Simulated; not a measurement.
## MgS (F-43m): V_S-H, q = 0

Wanted: the geometry of V_S-H at charge 0 in MgS (F-43m), and the states that it brings. We take a cell of 54 host atoms with 1 S taken out and 1 H put in.

Calculated with an electronic-structure code; plane-wave PAW DFT, r2SCAN; relaxation and single points of a defect supercell.

**1. Starting point**

The cell holds 54 atoms: 27 Mg, 26 S and 1 H. Its edges and angles: a = 12.014 Å, b = 12.014 Å, c = 12.014 Å, α = 60.0°, β = 60.0°, γ = 60.0°. It derives from MgS (space group F-43m). Nearest the centre at fractional (0.417, 0.417, 0.417): H54 at 0.75 Å, Mg44 at 2.45 Å, Mg32 at 2.45 Å, Mg28 at 2.45 Å, Mg27 at 2.45 Å, S43 at 4.00 Å, S31 at 4.00 Å, S29 at 4.00 Å.

The host's dielectric constants go in as inputs: 4.14 for the electrons alone, 6.73 with the ions, computed on the host (DFPT, PBEsol, on the r2SCAN cell), and a cell off the functional's own equilibrium shifts the ionic part.

The cell's shortest repeat is 12.0 Å.

The total moment is held at 1 μB.

**2. Geometry, r2SCAN**

Random displacements of about 0.05 Å break the site symmetry at the start, so that the relaxation can reach a distorted minimum if there is one. Forces are taken at one point at (¼, ¼, ¼). The electron count is odd, so at least one spin is unpaired; this run locks the moment at 1 μB.

File q0_M1.relax/input.yaml:

```yaml
crystal:
  lattice:
    - [0.0, 8.49516063, 8.49516063]
    - [8.49516063, 0.0, 8.49516063]
    - [8.49516063, 8.49516063, 0.0]
  atoms:
    - { symbol: Mg, position: [0.0, 0.0, 0.0] }
    - { symbol: S, position: [0.08333333, 0.08333333, 0.08333333] }
    - { symbol: Mg, position: [0.0, 0.0, 0.33333333] }
    - { symbol: S, position: [0.08333333, 0.08333333, 0.41666667] }
    - { symbol: Mg, position: [0.0, 0.0, 0.66666667] }
    - { symbol: S, position: [0.08333333, 0.08333333, 0.75] }
    - { symbol: Mg, position: [0.0, 0.33333333, 0.0] }
    - { symbol: S, position: [0.08333333, 0.41666667, 0.08333333] }
    - { symbol: Mg, position: [0.0, 0.33333333, 0.33333333] }
    - { symbol: S, position: [0.08333333, 0.41666667, 0.41666667] }
    - { symbol: Mg, position: [0.0, 0.33333333, 0.66666667] }
    - { symbol: S, position: [0.08333333, 0.41666667, 0.75] }
    - { symbol: Mg, position: [0.0, 0.66666667, 0.0] }
    - { symbol: S, position: [0.08333333, 0.75, 0.08333333] }
    - { symbol: Mg, position: [0.0, 0.66666667, 0.33333333] }
    - { symbol: S, position: [0.08333333, 0.75, 0.41666667] }
    - { symbol: Mg, position: [0.0, 0.66666667, 0.66666667] }
    - { symbol: S, position: [0.08333333, 0.75, 0.75] }
    - { symbol: Mg, position: [0.33333333, 0.0, 0.0] }
    - { symbol: S, position: [0.41666667, 0.08333333, 0.08333333] }
    - { symbol: Mg, position: [0.33333333, 0.0, 0.33333333] }
    - { symbol: S, position: [0.41666667, 0.08333333, 0.41666667] }
    - { symbol: Mg, position: [0.33333333, 0.0, 0.66666667] }
    - { symbol: S, position: [0.41666667, 0.08333333, 0.75] }
    - { symbol: Mg, position: [0.33333333, 0.33333333, 0.0] }
    - { symbol: S, position: [0.41666667, 0.41666667, 0.08333333] }
    - { symbol: Mg, position: [0.33333333, 0.33333333, 0.33333333] }
    - { symbol: Mg, position: [0.33333333, 0.33333333, 0.66666667] }
    - { symbol: S, position: [0.41666667, 0.41666667, 0.75] }
    - { symbol: Mg, position: [0.33333333, 0.66666667, 0.0] }
    - { symbol: S, position: [0.41666667, 0.75, 0.08333333] }
    - { symbol: Mg, position: [0.33333333, 0.66666667, 0.33333333] }
    - { symbol: S, position: [0.41666667, 0.75, 0.41666667] }
    - { symbol: Mg, position: [0.33333333, 0.66666667, 0.66666667] }
    - { symbol: S, position: [0.41666667, 0.75, 0.75] }
    - { symbol: Mg, position: [0.66666667, 0.0, 0.0] }
    - { symbol: S, position: [0.75, 0.08333333, 0.08333333] }
    - { symbol: Mg, position: [0.66666667, 0.0, 0.33333333] }
    - { symbol: S, position: [0.75, 0.08333333, 0.41666667] }
    - { symbol: Mg, position: [0.66666667, 0.0, 0.66666667] }
    - { symbol: S, position: [0.75, 0.08333333, 0.75] }
    - { symbol: Mg, position: [0.66666667, 0.33333333, 0.0] }
    - { symbol: S, position: [0.75, 0.41666667, 0.08333333] }
    - { symbol: Mg, position: [0.66666667, 0.33333333, 0.33333333] }
    - { symbol: S, position: [0.75, 0.41666667, 0.41666667] }
    - { symbol: Mg, position: [0.66666667, 0.33333333, 0.66666667] }
    - { symbol: S, position: [0.75, 0.41666667, 0.75] }
    - { symbol: Mg, position: [0.66666667, 0.66666667, 0.0] }
    - { symbol: S, position: [0.75, 0.75, 0.08333333] }
    - { symbol: Mg, position: [0.66666667, 0.66666667, 0.33333333] }
    - { symbol: S, position: [0.75, 0.75, 0.41666667] }
    - { symbol: Mg, position: [0.66666667, 0.66666667, 0.66666667] }
    - { symbol: S, position: [0.75, 0.75, 0.75] }
    - { symbol: H, position: [0.391223, 0.391223, 0.492998] }
  host:
    repeats: [3, 3, 3]
    atoms:
      - { symbol: Mg, position: [0.0, 0.0, 0.0] }
      - { symbol: S, position: [0.25, 0.25, 0.25] }
basis:
  ecutwfc: 500
  xc_grid: 2
hamiltonian:
  xc: r2scan
  pseudopotentials: { kind: paw, paw: { folder: soft_1 } }
kpoints:
  mp_grid: { grid: [1, 1, 1], shift: [0.25, 0.25, 0.25] }
magnetization:
  spin_polarized: true
  initial_magnetization: 1
  spin_locking: { lock_magnetization: hard }
scf:
  occupations: { method: fixed }
  max_iter: 100
output:
  forces: true
  charged_corrections:
    epsilon: 4.14
    static_epsilon: 6.73
    defect_position: [0.416667, 0.416667, 0.416667]
relax:
  f_tol: 0.02
  max_steps: 80
  random_displacement: { amplitude: 0.05, seed: 5630 }
checkpoint:
  write: "../q0_M1.relax.run"
  compress: false
  write_wavefunctions: true
  write_every: 100000
```

Launch:

```console
$ dft run input.yaml --threads 4 --pin off --max-ram 15073MiB --backend cpu --events-out ev --progress --plain --runs-dir out
```

Numbers of over 12 decimals in the logs are rounded to 6 here.

Log:

```text
[... repeated set-up lines and file paths are left out, and long positions are rounded to six places ...]
Warning: This run holds its total moment fixed (magnetization.spin_locking.lock_magnetization: hard) and mixes its density by anderson or broyden (scf.mixing.algorithm, typed or taken by auto). [...]
Engine: dft, x86_64-unknown-linux-gnu
Pseudopotentials: kind: paw
Pseudopotential: Mg, paw, valence charge 10, recommended cutoff 500 eV (meta_gga), soft_1/Mg.paw
Pseudopotential: S, paw, valence charge 6, recommended cutoff 500 eV (meta_gga), soft_1/S.paw
Pseudopotential: H, paw, valence charge 1, recommended cutoff 500 eV (meta_gga), soft_1/H.paw
Functional definition: r2SCAN
  parameter k0 = 0.174
  parameter k1 = 0.065
  parameter a1 = 4.9479
  exchange = r2scan_x(k0 = k0, k1 = k1, a1 = a1)
  correlation = r2scan_c
Crystal: 54 atoms, lattice volume = 1226.153 Å³
Basis set: ecut = 500 eV, 30923 PW (Γ), exchange–correlation on 180×180×180 points (8 copies of the dense FFT grid, shifted against one another)
Bands: 268, of which v1, the nominal top of the filled ones, is band 214 counted from 1 (213 counted from 0)
Symmetry: 1 space group operations
k-points: 1
Non-local potential: Mg, projectors of the file, l = 0: 3, l = 1: 2, l = 2: 1
Non-local potential: S, projectors of the file, l = 0: 2, l = 1: 2, l = 2: 1
Non-local potential: H, projectors of the file, l = 0: 2, l = 1: 1
PAW form: soft (Blöchl's): semilocal exchange-correlation on the pseudo side does not see the compensation charge
PAW frozen core: Mg, regenerated for the run's functional (the file was generated under x = pbe(κ = 0.804, μ = 0.219515), c = pbe(β = 0.066725))
PAW frozen core: S, regenerated for the run's functional (the file was generated under x = pbe(κ = 0.804, μ = 0.219515), c = pbe(β = 0.066725))
PAW one-centre angular grid: Mg, 302 points (default); XC on 224 Gauss nodes
PAW one-centre angular grid: S, 302 points (default); XC on 160 Gauss nodes
PAW one-centre angular grid: H, 302 points (default); XC on 160 Gauss nodes
Initial density: superposition of atomic densities (chi_scale 0.1, normalization cell, long waves kept (reshape's long-wave potential 0.17 eV rms))
Starting moments: Σ|m| = 1 μB on 54 of 54 sites
Initial wavefunctions: pseudopotential atomic-orbital guess
Functional: x = r2scan, c = r2scan; τ floored in thin density (d = 2e-4 eV/Å³)
SCF iter   1: F=—  HF=-75659.998144 eV  |F-HF|=—  |Δ(HF+E_count)|=         —  Δρ=2.15e-2 (↑1.98e-2 ↓2.15e-2)  dr2=1.92e1  dr2_τ=1.01e-1  dr2_m=4.55e-2  M=1.000 μB ∫|m|=1.016 μB  β_m=1.20  ethr=3.10e-3  ⟨swp⟩=5.0  Hψ=1558  notcnv=0  defer=96
preconditioner: auto → Resta (q_TF=auto, 2.288 Å⁻¹)  ε∞=3.1  [insulator: Δε(μ)=0.817 eV  Ē_g=10.560 eV  n_scr=258 (ndim 8)  ℏωp=15.3 eV  f_vac=0.000  ε∞_Penn≈3.1]
spin=Collinear: Resta preconditioning applied to the charge; magnetization (m = ρ↑ − ρ↓) channel mixes plain (no charge-response kernel on spin).
SCF iter   2: F=—  HF=-75660.307549 eV  |F-HF|=—  |Δ(HF+E_count)|=   3.09e-1  Δρ=1.46e-2 (↑1.46e-2 ↓1.42e-2)  dr2=1.01e1  dr2_τ=3.19e-2  dr2_m=1.89e-3  M=1.000 μB ∫|m|=1.101 μB  β_m=1.20  ethr=3.10e-3  ⟨swp⟩=3.0  Hψ=751  notcnv=0  defer=97  κ⁻¹=1.0e0(r=1)
SCF iter   3: F=—  HF=-75661.575998 eV  |F-HF|=—  |Δ(HF+E_count)|=    1.27e0  Δρ=3.93e-3 (↑3.93e-3 ↓3.79e-3)  dr2=6.45e-1  dr2_τ=1.67e-2  dr2_m=9.63e-3  M=1.000 μB ∫|m|=1.139 μB  β_m=1.20  ethr=2.35e-3  ⟨swp⟩=3.5  Hψ=931  notcnv=0  defer=103  κ⁻¹=2.5e-2(r=2)
SCF iter   4: F=—  HF=-75661.969301 eV  |F-HF|=—  |Δ(HF+E_count)|=   3.93e-1  Δρ=2.74e-3 (↑2.53e-3 ↓2.74e-3)  dr2=2.66e-1  dr2_τ=1.80e-3  dr2_m=1.44e-3  M=1.000 μB ∫|m|=1.104 μB  β_m=1.20  ethr=1.51e-4  ⟨swp⟩=3.0  Hψ=680  notcnv=0  defer=105  κ⁻¹=8.0e-3(r=3)
SCF iter   5: F=—  HF=-75662.014144 eV  |F-HF|=—  |Δ(HF+E_count)|=   4.48e-2  Δρ=9.08e-4 (↑9.08e-4 ↓8.89e-4)  dr2=3.54e-2  dr2_τ=2.13e-4  dr2_m=1.55e-3  M=1.000 μB ∫|m|=1.096 μB  β_m=1.20  ethr=6.23e-5  ⟨swp⟩=3.5  Hψ=833  notcnv=0  defer=105  κ⁻¹=3.2e-3(r=4)
SCF iter   6: F=—  HF=-75662.033271 eV  |F-HF|=—  |Δ(HF+E_count)|=   1.91e-2  Δρ=3.88e-4 (↑3.88e-4 ↓3.80e-4)  dr2=6.48e-3  dr2_τ=5.03e-5  dr2_m=6.98e-5  M=1.000 μB ∫|m|=1.096 μB  β_m=1.20  ethr=8.28e-6  ⟨swp⟩=3.5  Hψ=614  notcnv=0  defer=105  κ⁻¹=4.4e-4(r=5)
SCF iter   7: F=—  HF=-75662.036816 eV  |F-HF|=—  |Δ(HF+E_count)|=   3.55e-3  Δρ=2.48e-4 (↑2.48e-4 ↓2.44e-4)  dr2=2.50e-3  dr2_τ=2.20e-5  dr2_m=9.73e-6  M=1.000 μB ∫|m|=1.096 μB  β_m=1.20  ethr=1.52e-6  ⟨swp⟩=3.0  Hψ=760  notcnv=0  defer=105  κ⁻¹=9.0e-5(r=6)
SCF iter   8: F=—  HF=-75662.039053 eV  |F-HF|=—  |Δ(HF+E_count)|=   2.24e-3  Δρ=9.37e-5 (↑9.24e-5 ↓9.37e-5)  dr2=4.08e-4  dr2_τ=3.08e-6  dr2_m=2.64e-6  M=1.000 μB ∫|m|=1.094 μB  β_m=1.20  ethr=5.86e-7  ⟨swp⟩=3.0  Hψ=955  notcnv=0  defer=105  κ⁻¹=1.2e-5(r=7)
SCF iter   9: F=—  HF=-75662.039270 eV  |F-HF|=—  |Δ(HF+E_count)|=   2.16e-4  Δρ=5.07e-5 (↑5.07e-5 ↓5.03e-5)  dr2=1.10e-4  dr2_τ=9.23e-7  dr2_m=9.89e-7  M=1.000 μB ∫|m|=1.094 μB  β_m=1.20  ethr=9.55e-8  ⟨swp⟩=2.5  Hψ=606  notcnv=0  defer=105  κ⁻¹=6.7e-6(r=8)
SCF iter  10: F=—  HF=-75662.039364 eV  |F-HF|=—  |Δ(HF+E_count)|=   9.43e-5  Δρ=2.16e-5 (↑2.16e-5 ↓2.03e-5)  dr2=3.27e-5  dr2_τ=1.14e-7  dr2_m=2.21e-7  M=1.000 μB ∫|m|=1.094 μB  β_m=1.20  ethr=2.58e-8  ⟨swp⟩=2.5  Hψ=604  notcnv=0  defer=105  κ⁻¹=7.4e-7(r=8)
SCF iter  11: F=—  HF=-75662.039370 eV  |F-HF|=—  |Δ(HF+E_count)|=   6.04e-6  Δρ=1.41e-5 (↑1.39e-5 ↓1.41e-5)  dr2=1.49e-5  dr2_τ=5.50e-8  dr2_m=6.29e-8  M=1.000 μB ∫|m|=1.094 μB  β_m=1.20  ethr=2.34e-9  ⟨swp⟩=4.5  Hψ=1555  notcnv=0  κ⁻¹=1.2e-5(r=8)
SCF iter  12: F=—  HF=-75662.039375 eV  |F-HF|=—  |Δ(HF+E_count)|=   4.74e-6  Δρ=6.21e-6 (↑6.21e-6 ↓5.92e-6)  dr2=1.83e-6  dr2_τ=8.34e-9  dr2_m=1.36e-7  M=1.000 μB ∫|m|=1.094 μB  β_m=1.20  ethr=2.34e-9  ⟨swp⟩=4.5  Hψ=1476  notcnv=0  κ⁻¹=6.0e-6(r=8)
SCF iter  13: F=-75662.039376 eV  HF=-75662.039376 eV  |F-HF|=1.15e-7  |Δ(HF+E_count)|=   8.32e-7  Δρ=3.86e-6 (↑3.86e-6 ↓3.44e-6)  dr2=7.75e-7  dr2_τ=4.59e-9  dr2_m=1.62e-8  M=1.000 μB ∫|m|=1.094 μB  ethr=4.28e-10  ⟨swp⟩=3.5  Hψ=1131  notcnv=0
SCF 1 converged in 13 iterations: F = -75662.039376 eV  dr2 = 7.75e-7
  greatest PAW one-centre occupation: 1.000 electrons in one spin orbital (limit 2), on the Mg atom at site 27 (counted from 0), in its partial waves of l = 0
relax step   1: F+E_penalty+E_count = -75662.03937567 eV  Δ(F+E_penalty+E_count) = +0.000e0 eV  max|allowed force component| = 6.618e-1 eV/Å  Δτ_max = 0.0000 Å  (13 SCF iters, dr2 threshold 1.00e-5 eV, accepted)
[... the SCF cycles and remarks between the steps are left out from here to the last step ...]
[...]
relax step   9: F+E_penalty+E_count = -75662.97925198 eV  Δ(F+E_penalty+E_count) = -3.249e-3 eV  max|allowed force component| = 1.260e-1 eV/Å  Δτ_max = 0.1574 Å  (9 SCF iters, dr2 threshold 8.11e-6 eV, accepted)
relax step  10: F+E_penalty+E_count = -75662.99024496 eV  Δ(F+E_penalty+E_count) = -1.099e-2 eV  max|allowed force component| = 3.266e-2 eV/Å  Δτ_max = 0.0730 Å  (7 SCF iters, dr2 threshold 1.01e-5 eV, accepted)
relax step  11: F+E_penalty+E_count = -75662.99128480 eV  Δ(F+E_penalty+E_count) = -1.040e-3 eV  max|allowed force component| = 3.052e-2 eV/Å  Δτ_max = 0.0302 Å  (9 SCF iters, accepted)
SCF iter   1: F=—  HF=-75662.990527 eV  |F-HF|=—  |Δ(HF+E_count)|=         —  Δρ=1.81e-4 (↑1.81e-4 ↓1.55e-4)  dr2=1.02e-3  dr2_τ=2.81e-4  dr2_m=1.03e-5  M=1.000 μB ∫|m|=1.088 μB  β_m=1.20  ethr=2.19e-6  ⟨swp⟩=5.0  Hψ=1112  notcnv=0  defer=105
SCF iter   2: F=—  HF=-75662.990947 eV  |F-HF|=—  |Δ(HF+E_count)|=   4.21e-4  Δρ=1.27e-4 (↑1.27e-4 ↓1.24e-4)  dr2=5.95e-4  dr2_τ=3.77e-6  dr2_m=4.22e-7  M=1.000 μB ∫|m|=1.088 μB  β_m=1.20  ethr=2.39e-7  ⟨swp⟩=2.0  Hψ=1003  notcnv=0  defer=105  κ⁻¹=1.0e0(r=1)
SCF iter   3: F=—  HF=-75662.990937 eV  |F-HF|=—  |Δ(HF+E_count)|=   1.09e-5  Δρ=5.65e-5 (↑5.37e-5 ↓5.65e-5)  dr2=1.30e-4  dr2_τ=6.75e-7  dr2_m=2.95e-7  M=1.000 μB ∫|m|=1.088 μB  β_m=1.20  ethr=1.39e-7  ⟨swp⟩=2.0  Hψ=730  notcnv=0  defer=100  κ⁻¹=3.3e-1(r=2)
SCF iter   4: F=—  HF=-75662.990968 eV  |F-HF|=—  |Δ(HF+E_count)|=   3.18e-5  Δρ=1.37e-5 (↑1.02e-5 ↓1.37e-5)  dr2=1.18e-5  dr2_τ=3.61e-8  dr2_m=1.31e-7  M=1.000 μB ∫|m|=1.088 μB  β_m=1.20  ethr=3.04e-8  ⟨swp⟩=2.0  Hψ=863  notcnv=0  defer=95  κ⁻¹=1.1e-2(r=3)
SCF iter   5: F=—  HF=-75662.991508 eV  |F-HF|=—  |Δ(HF+E_count)|=   5.39e-4  Δρ=7.35e-6 (↑7.35e-6 ↓6.05e-6)  dr2=2.10e-6  dr2_τ=1.34e-8  dr2_m=5.32e-8  M=1.000 μB ∫|m|=1.088 μB  β_m=1.20  ethr=2.76e-9  ⟨swp⟩=2.5  Hψ=709  notcnv=0  defer=95  κ⁻¹=2.6e-3(r=4)
SCF iter   6: F=—  HF=-75662.991508 eV  |F-HF|=—  |Δ(HF+E_count)|=   5.33e-7  Δρ=3.72e-6 (↑3.31e-6 ↓3.72e-6)  dr2=5.32e-7  dr2_τ=3.48e-9  dr2_m=1.46e-8  M=1.000 μB ∫|m|=1.088 μB  β_m=1.20  ethr=4.92e-10  ⟨swp⟩=3.0  Hψ=918  notcnv=0  defer=95  κ⁻¹=8.6e-4(r=5)
SCF iter   7: F=—  HF=-75662.991509 eV  |F-HF|=—  |Δ(HF+E_count)|=   3.24e-7  Δρ=1.56e-6 (↑1.56e-6 ↓1.53e-6)  dr2=1.18e-7  dr2_τ=5.86e-10  dr2_m=7.66e-10  M=1.000 μB ∫|m|=1.088 μB  β_m=1.20  ethr=1.25e-10  ⟨swp⟩=2.5  Hψ=841  notcnv=0  defer=95  κ⁻¹=7.8e-5(r=6)
SCF iter   8: F=-75662.991509 eV  HF=-75662.991509 eV  |F-HF|=1.17e-8  |Δ(HF+E_count)|=   9.41e-8  Δρ=7.83e-7 (↑7.83e-7 ↓7.00e-7)  dr2=2.21e-8  dr2_τ=1.03e-10  dr2_m=3.10e-10  M=1.000 μB ∫|m|=1.088 μB  ethr=2.34e-11  ⟨swp⟩=4.0  Hψ=1515  notcnv=0
SCF 12 converged in 8 iterations: F = -75662.991509 eV  dr2 = 2.21e-8
relax step  12: F+E_penalty+E_count = -75662.99150871 eV  Δ(F+E_penalty+E_count) = -2.239e-4 eV  max|allowed force component| = 6.790e-3 eV/Å  Δτ_max = 0.0185 Å  (8 SCF iters, accepted)
NSCF: frozen V_eff on 1 k-points
the band table was solved once a step of the walk had ended and its energy, with any forces and stress, was formed, with the checks that follow a solve (2574 applications of the Hamiltonian). They found nothing against the state; [...]
iter 1 solved again at ethr=5.20e-12 eV; its pass at ethr=3.10e-3 eV (dr2=2.22e-8 eV) is discarded
SCF iter   1: F=—  HF=-75662.991509 eV  |F-HF|=—  |Δ(HF+E_count)|=         —  Δρ=7.83e-7 (↑7.83e-7 ↓7.00e-7)  dr2=2.21e-8  dr2_τ=1.03e-10  dr2_m=3.10e-10  M=1.000 μB ∫|m|=1.088 μB  β_m=1.20  ethr=5.20e-12  ⟨swp⟩=1.0  Hψ=1494  notcnv=0
SCF iter   2: F=-75662.991509 eV  HF=-75662.991509 eV  |F-HF|=8.03e-9  |Δ(HF+E_count)|=   6.98e-9  Δρ=5.46e-7 (↑5.31e-7 ↓5.46e-7)  dr2=1.19e-8  dr2_τ=4.78e-11  dr2_m=1.55e-11  M=1.000 μB ∫|m|=1.088 μB  ethr=5.18e-12  ⟨swp⟩=3.0  Hψ=973  notcnv=0
SCF 13 converged in 2 iterations: F = -75662.991509 eV  dr2 = 1.19e-8
NSCF: frozen V_eff on 1 k-points
the band table was solved once a step of the walk had ended and its energy, with any forces and stress, was formed, with the checks that follow a solve (1799 applications of the Hamiltonian). They found nothing against the state; [...]
SCF converged after 2 iterations
Stability not checked: this state was not tested for a lower state beside it, because the mixer in use, unlike msr1, does not test its closes by its own steps (another_mixer; see scf.mixing.algorithm and scf.lower_state_search)
Magnetization: 1.0000 μB (214.0000 up, 213.0000 down)
Absolute magnetization: 1.0837 μB (∫|ρ↑−ρ↓|, with the PAW one-centre terms)
Spin contamination: 0.0043 ħ² per cell (⟨S²⟩ above its minimum at these occupations)
Per-site moments (μB) at R_I (Å): [(0.000143231, 1.010668), (8.265810644940689e-5, 1.011413), (0.0017432, 1.010769), [... 51 left out ...]
Free energy (F): -75662.991509 eV
Harris-Foulkes:  -75662.991509 eV  (|F-HF|=8.03e-9)
Internal energy: -75662.991509 eV  (E = F + TS)
E sigma→0 (E₀):  -75662.991509 eV
Fermi energy:    5.310879 (↑ 5.310879, ↓ 2.667290) eV
--- Per-component energies (eV) ---
  E_band       = -10518.834633
  E_kinetic    = 4677.204093
  E_local      = -53670.624270  (includes V_loc(G=0)·N_el)
  E_nonlocal   = 6157.459601
  E_hartree    = 18670.952211
  E_xc         = -2894.180706
  E_vxc        = -3335.917079  (∫ρ·V_xc dr)
  E_paw        = -24277.841979  (= ΣΔE_a)
  E_vpaw       = -1863.158144  (= ΣTr[D̂ρ^β])
  E_aug_tail   = -0.000630  (compensation charges beyond the density's cutoff)
  E_vtau       = 174.297316  (kinetic-family band-sum trace: ∫τ·v_τ [+ j·A + Jᵃ·Aᵃ] dr)
  E_ewald      = -24322.398277
  E_core_change = -3.561552  (= ΣΔE_core)
  E_smearing   = -0.000000  (= −TS)
  E_closure    = 0.000000  (closes the sum)
  Σ components = -75662.991509   (vs F -75662.991509, Δ=0.00e0)
--- Forces (eV/Å), atoms counted from 1 ---
  atom   1  Mg    -0.00008714     0.00026014    -0.00010314
  atom   2  S     -0.00025450    -0.00051821    -0.00080199
  [... 23 atoms left out ...]
  atom  26  S      0.00277717    -0.00083908     0.00002586
  atom  27  Mg    -0.00415812    -0.00063498    -0.00405823
  atom  28  Mg    -0.00136478     0.00316884    -0.00192834
  atom  29  S     -0.00259575    -0.00140332    -0.00081724
  [... 1 atom left out ...]
  atom  31  S     -0.00086418     0.00526471    -0.00714754
  atom  32  Mg     0.00084735     0.00131591     0.00284674
  [... 6 atoms left out ...]
  atom  39  S     -0.00146540    -0.00132964    -0.00097800
  [... 3 atoms left out ...]
  atom  43  S     -0.00136561     0.00043412    -0.00068385
  atom  44  Mg     0.00093572     0.00214695     0.00189134
  [... 9 atoms left out ...]
  atom  54  H     -0.00112153    -0.00249624    -0.00121750
  max |Σ_I F_I| component: 2.07e-2 eV/Å
--- Band table (eV) ---
  k-point 0 ↑: bands = ["-74.1690", "-74.0716", "-73.9937", "-73.9921", [... 260 left out ...] "10.9406", "10.9443", "10.9880", "11.0678"]
  k-point 0 ↓: bands = ["-74.1496", "-74.0490", "-73.9932", "-73.9913", [... 260 left out ...] "10.9558", "10.9761", "11.0186", "11.0839"]
--- Relaxed structure (12 steps of the walk, 12 accepted, 0 SCFs on fresh bases) ---
  F+E_penalty+E_count = -75662.99150871 eV   max|allowed force component| = 6.790e-3 eV/Å
  atoms:
    - { symbol: Mg, position: [0.001023, -0.001959, -0.000427] }
    - { symbol: S, position: [0.085253, 0.081186, 0.082449] }
    [... 23 atoms left out ...]
    - { symbol: S, position: [0.420179, 0.416191, 0.078234] }
    - { symbol: Mg, position: [0.353664, 0.325491, 0.326672] }
    - { symbol: Mg, position: [0.328258, 0.354059, 0.659519] }
    - { symbol: S, position: [0.418433, 0.418989, 0.752433] }
    [... 1 atom left out ...]
    - { symbol: S, position: [0.413562, 0.743012, 0.098005] }
    - { symbol: Mg, position: [0.328374, 0.658474, 0.354829] }
    [... 6 atoms left out ...]
    - { symbol: S, position: [0.751766, 0.077046, 0.417707] }
    [... 3 atoms left out ...]
    - { symbol: S, position: [0.751739, 0.416398, 0.078270] }
    - { symbol: Mg, position: [0.658636, 0.325561, 0.326800] }
    [... 9 atoms left out ...]
    - { symbol: H, position: [0.361135, 0.480416, 0.481419] }
```

Run time: 16 min. Hardware: 4 threads of Intel Xeon Platinum 8259CL at 2.50GHz (Skylake/Cascade Lake), shared host; peak memory 5 GiB; 60 min of CPU time.

(Continued in part 2 of 2.)

[Logs are printed without paths, hosts, clocks, repeated set-up lines and the standing remarks that a program may print on its own settings, such as how far it seeks lower states.]

[Hosts, paths, dates, database ids (printed as entryN), source tags and the programs' standing remarks are cut or masked in the printed files.]

[A defect's name tells the site on which it was built; relaxed atoms can leave that site.]

[For some hosts the program warned that the k-mesh of the response run may be too coarse for force constants and the static dielectric constant; such warnings are not shown here.]
